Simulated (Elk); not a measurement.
## SrFeO3: moments or none

Wanted: the moments of SrFeO3 and the energy gained by spin polarisation.

Main program and level: Elk 11.2.3 (patched build); PBE; all-electron APW+lo, Dirac cores, scalar-relativistic bands.

**Measured values to reproduce.**

For SrFeO3, cubic perovskite (floating-zone crystal annealed at 5 kbar oxygen, 2 K), “Neutron diffraction study of spin and charge ordering in SrFeO(3-delta)” (2012, arxiv:1207.0921) gives, by single-crystal neutron diffraction: moment (ordered Fe4+ moment in helical phase I) 2.96 ± 0.012 μB.

Most raw output is cut from this account.

## (1) The structure

Symmetry: Pm-3m, No. 221, cubic system. Conventional cell: a = 3.829 Å, b = 3.829 Å, c = 3.829 Å, α = 90.00°, β = 90.00°, γ = 90.00°. Nearest to Sr lie 12 O at 2.71 Å. Fe has 6 O at 1.91 Å nearest. Nearest to O lie 2 Fe at 1.91 Å and 4 Sr at 2.71 Å. Farther neighbours and most contacts between anions are not listed.

The cell comes from a database of computed structures and need not be the stable phase.

## (2) Start 1: ferro +

The parallel start comes first: it fits the smallest cell, keeps the most symmetry and shows whether parallel moments form.

Moments are seeded by fields in the spheres (the last three columns under atoms), set against the wanted direction and reduced each loop.

elk.in reads:

```
tasks
  0

xctype
  20

reducebf
  0.6

epsengy
  1e-05

maxscl
  100

rgkmax
  7.0

nempty
  12

swidth
  0.003

lmaxi
  3

spinpol
  .true.

sppath
  './'

avec
  7.23540945153 0.00000000000 0.00000000000
  0.00000000000 7.23540945153 0.00000000000
  0.00000000000 0.00000000000 7.23540945153

atoms
  3
  'Sr.in'
  1
  0.0000000000 0.0000000000 0.0000000000   0.000000 0.000000 0.000000
  'Fe.in'
  1
  0.5000000000 0.5000000000 0.5000000000   0.000000 0.000000 -0.600000
  'O.in'
  3
  0.0000000000 0.5000000000 0.5000000000   0.000000 0.000000 0.000000
  0.5000000000 0.0000000000 0.5000000000   0.000000 0.000000 0.000000
  0.5000000000 0.5000000000 0.0000000000   0.000000 0.000000 0.000000

ngridk
  6 6 6
```

Command:

```console
$ OMP_NUM_THREADS=2 elk
```

The job ended after 3.4 min (2 threads of Arm Neoverse V1, shared host; peak memory 0.25 GiB; 6.6 min of CPU time).

Spin moment in the muffin-tin sphere by atom:

| atom | spin moment in the muffin-tin sphere (μB) |
| --- | --- |
| Sr1 | 0.01 |
| Fe2 | 2.77 |
| O3 | 0.14 |
| O4 | 0.14 |
| O5 | 0.14 |

Numbers from this step:

* density of states at the Fermi level: 2.156 states/eV/cell
* moment between the spheres: 0.1627 μB
* magnetization: 3.366 μB
* final state: ferromagnetic

After 21 cycles the largest moment stands at 2.77 μB.

## (3) Start 2: no spin polarisation

A run without seeds gives the energy of the state without moments.

elk.in: that of step 2 with these lines changed.

```diff
@@ -5,5 +5,2 @@
   20
-
-reducebf
-  0.6
 
@@ -27,5 +24,2 @@
 
-spinpol
-  .true.
-
 sppath
@@ -45,3 +39,3 @@
   1
-  0.5000000000 0.5000000000 0.5000000000   0.000000 0.000000 -0.600000
+  0.5000000000 0.5000000000 0.5000000000   0.000000 0.000000 0.000000
   'O.in'
```

Command:

```console
$ OMP_NUM_THREADS=2 elk
```

The job ended after 26 s (2 threads; peak memory 0.11 GiB).

Read from the output:

* density of states at the Fermi level: 8.433 states/eV/cell
* final state: non-magnetic (no spin polarisation)

It lies 904 meV a seeded atom over the first start.

## (4) Ranking

These are free energies at a smearing of 0.0816 eV, so its entropy term is in the differences. They are divided by the number of seeded atoms, so that cells of unlike size compare.

Orders:

| start | final state | typed order kept | energy over the lowest (meV a seeded atom) | largest sphere moment (μB) | net moment (μB a primitive cell) | DOS at the Fermi level (states/eV a primitive cell) | mesh matched | CPU time (s) |
| --- | --- | --- | --- | --- | --- | --- | --- | --- |
| ferro + | ferromagnetic | yes | 0 | 2.768 | 3.366 | 2.156 | yes | 398.9 |
| no spin polarisation | non-magnetic | - | 904.3 | 0 | 0 | 8.433 | yes | 48.9 |

## (5) The lowest state with spin–orbit coupling

Orbital moments arise only with spin–orbit coupling, and measured moments hold them.

The run goes on from the saved lowest state, with the moments along the z axis of the cell.

elk.in: that of step 3 with these lines changed.

```diff
@@ -1,3 +1,4 @@
 tasks
-  0
+  1
+  15
 
@@ -5,2 +6,5 @@
   20
+
+reducebf
+  0.6
 
@@ -24,2 +28,11 @@
 
+spinpol
+  .true.
+
+spinorb
+  .true.
+
+cmagz
+  .true.
+
 sppath
@@ -39,3 +52,3 @@
   1
-  0.5000000000 0.5000000000 0.5000000000   0.000000 0.000000 0.000000
+  0.5000000000 0.5000000000 0.5000000000   0.000000 0.000000 -0.000600
   'O.in'
```

Command:

```console
$ OMP_NUM_THREADS=2 elk
```

The job ended after 7 min (2 threads; peak memory 0.27 GiB).

Spin moment in the muffin-tin sphere by atom:

| atom | spin moment in the muffin-tin sphere (μB) |
| --- | --- |
| Sr1 | 0.01 |
| Fe2 | 2.76 |
| O3 | 0.14 |
| O4 | 0.14 |
| O5 | 0.14 |

This step gave:

| Quantity | Value |
| --- | --- |
| density of states at the Fermi level | 2.131 states/eV/cell |
| moment between the spheres | 0.1624 μB |
| magnetization | 3.358 μB |
| final state | ferromagnetic |

Orbital moment <L> in the sphere by atom:

| atom | x (μB) | y (μB) | z (μB) | size |
| --- | --- | --- | --- | --- |
| Sr1 | 0.0000 | 0.0000 | 0.0002 | 0.0002 |
| Fe2 | 0.0000 | 0.0000 | 0.0260 | 0.0260 |
| O3 | 0.0000 | 0.0000 | 0.0035 | 0.0035 |
| O4 | 0.0000 | 0.0000 | 0.0035 | 0.0035 |
| O5 | 0.0000 | 0.0000 | 0.0005 | 0.0005 |

## (6) Summary of results

| Quantity | Value |
| --- | --- |
| lower run | with moments |
| largest site moment | 2.77 μB |
| energy gained by spin polarisation | 904 meV a seeded atom |
| with spin–orbit coupling: largest spin moment and its orbital moment | 2.76 and 0.0260 μB |

The crystal holds moments, up to 2.77 μB, and gains 904 meV a seeded atom by them. The orbital moment is almost quenched. No antiferromagnetic order was tried, so the session says nothing on how the moments order. Computed site moments are spin alone, inside the muffin-tin sphere; measured ones also hold the orbital part and what lies outside the sphere, and fluctuations can lower them. With a GGA and lmaxo under 10 this build's totals carry angular errors that reach some ten meV an atom in oxides, so smaller differences are in doubt.

Comparison with the measured values:

```
        quantity  measured            PBE
moment (Fe) (μB)      2.96  2.77 (-6.5 %)
```

Measured values from arxiv:1207.0921 (2012).

**Verdict.** The moment is off by -6.5 %. No cell relaxation is part of this session.

[Logs and program files are shortened in this print: banners, set-up blocks, solver, clock and traceback lines can be left out without a mark of their own.]

[Logs are printed without paths, hosts, clocks, repeated set-up lines and the standing remarks that a program may print on its own settings, such as how far it seeks lower states.]

[Hosts, paths, dates, database ids (printed as entryN), source tags and the programs' standing remarks are cut or masked in the printed files.]

[Where a cell is said to come from a database of computed structures, the database is the Materials Project.]
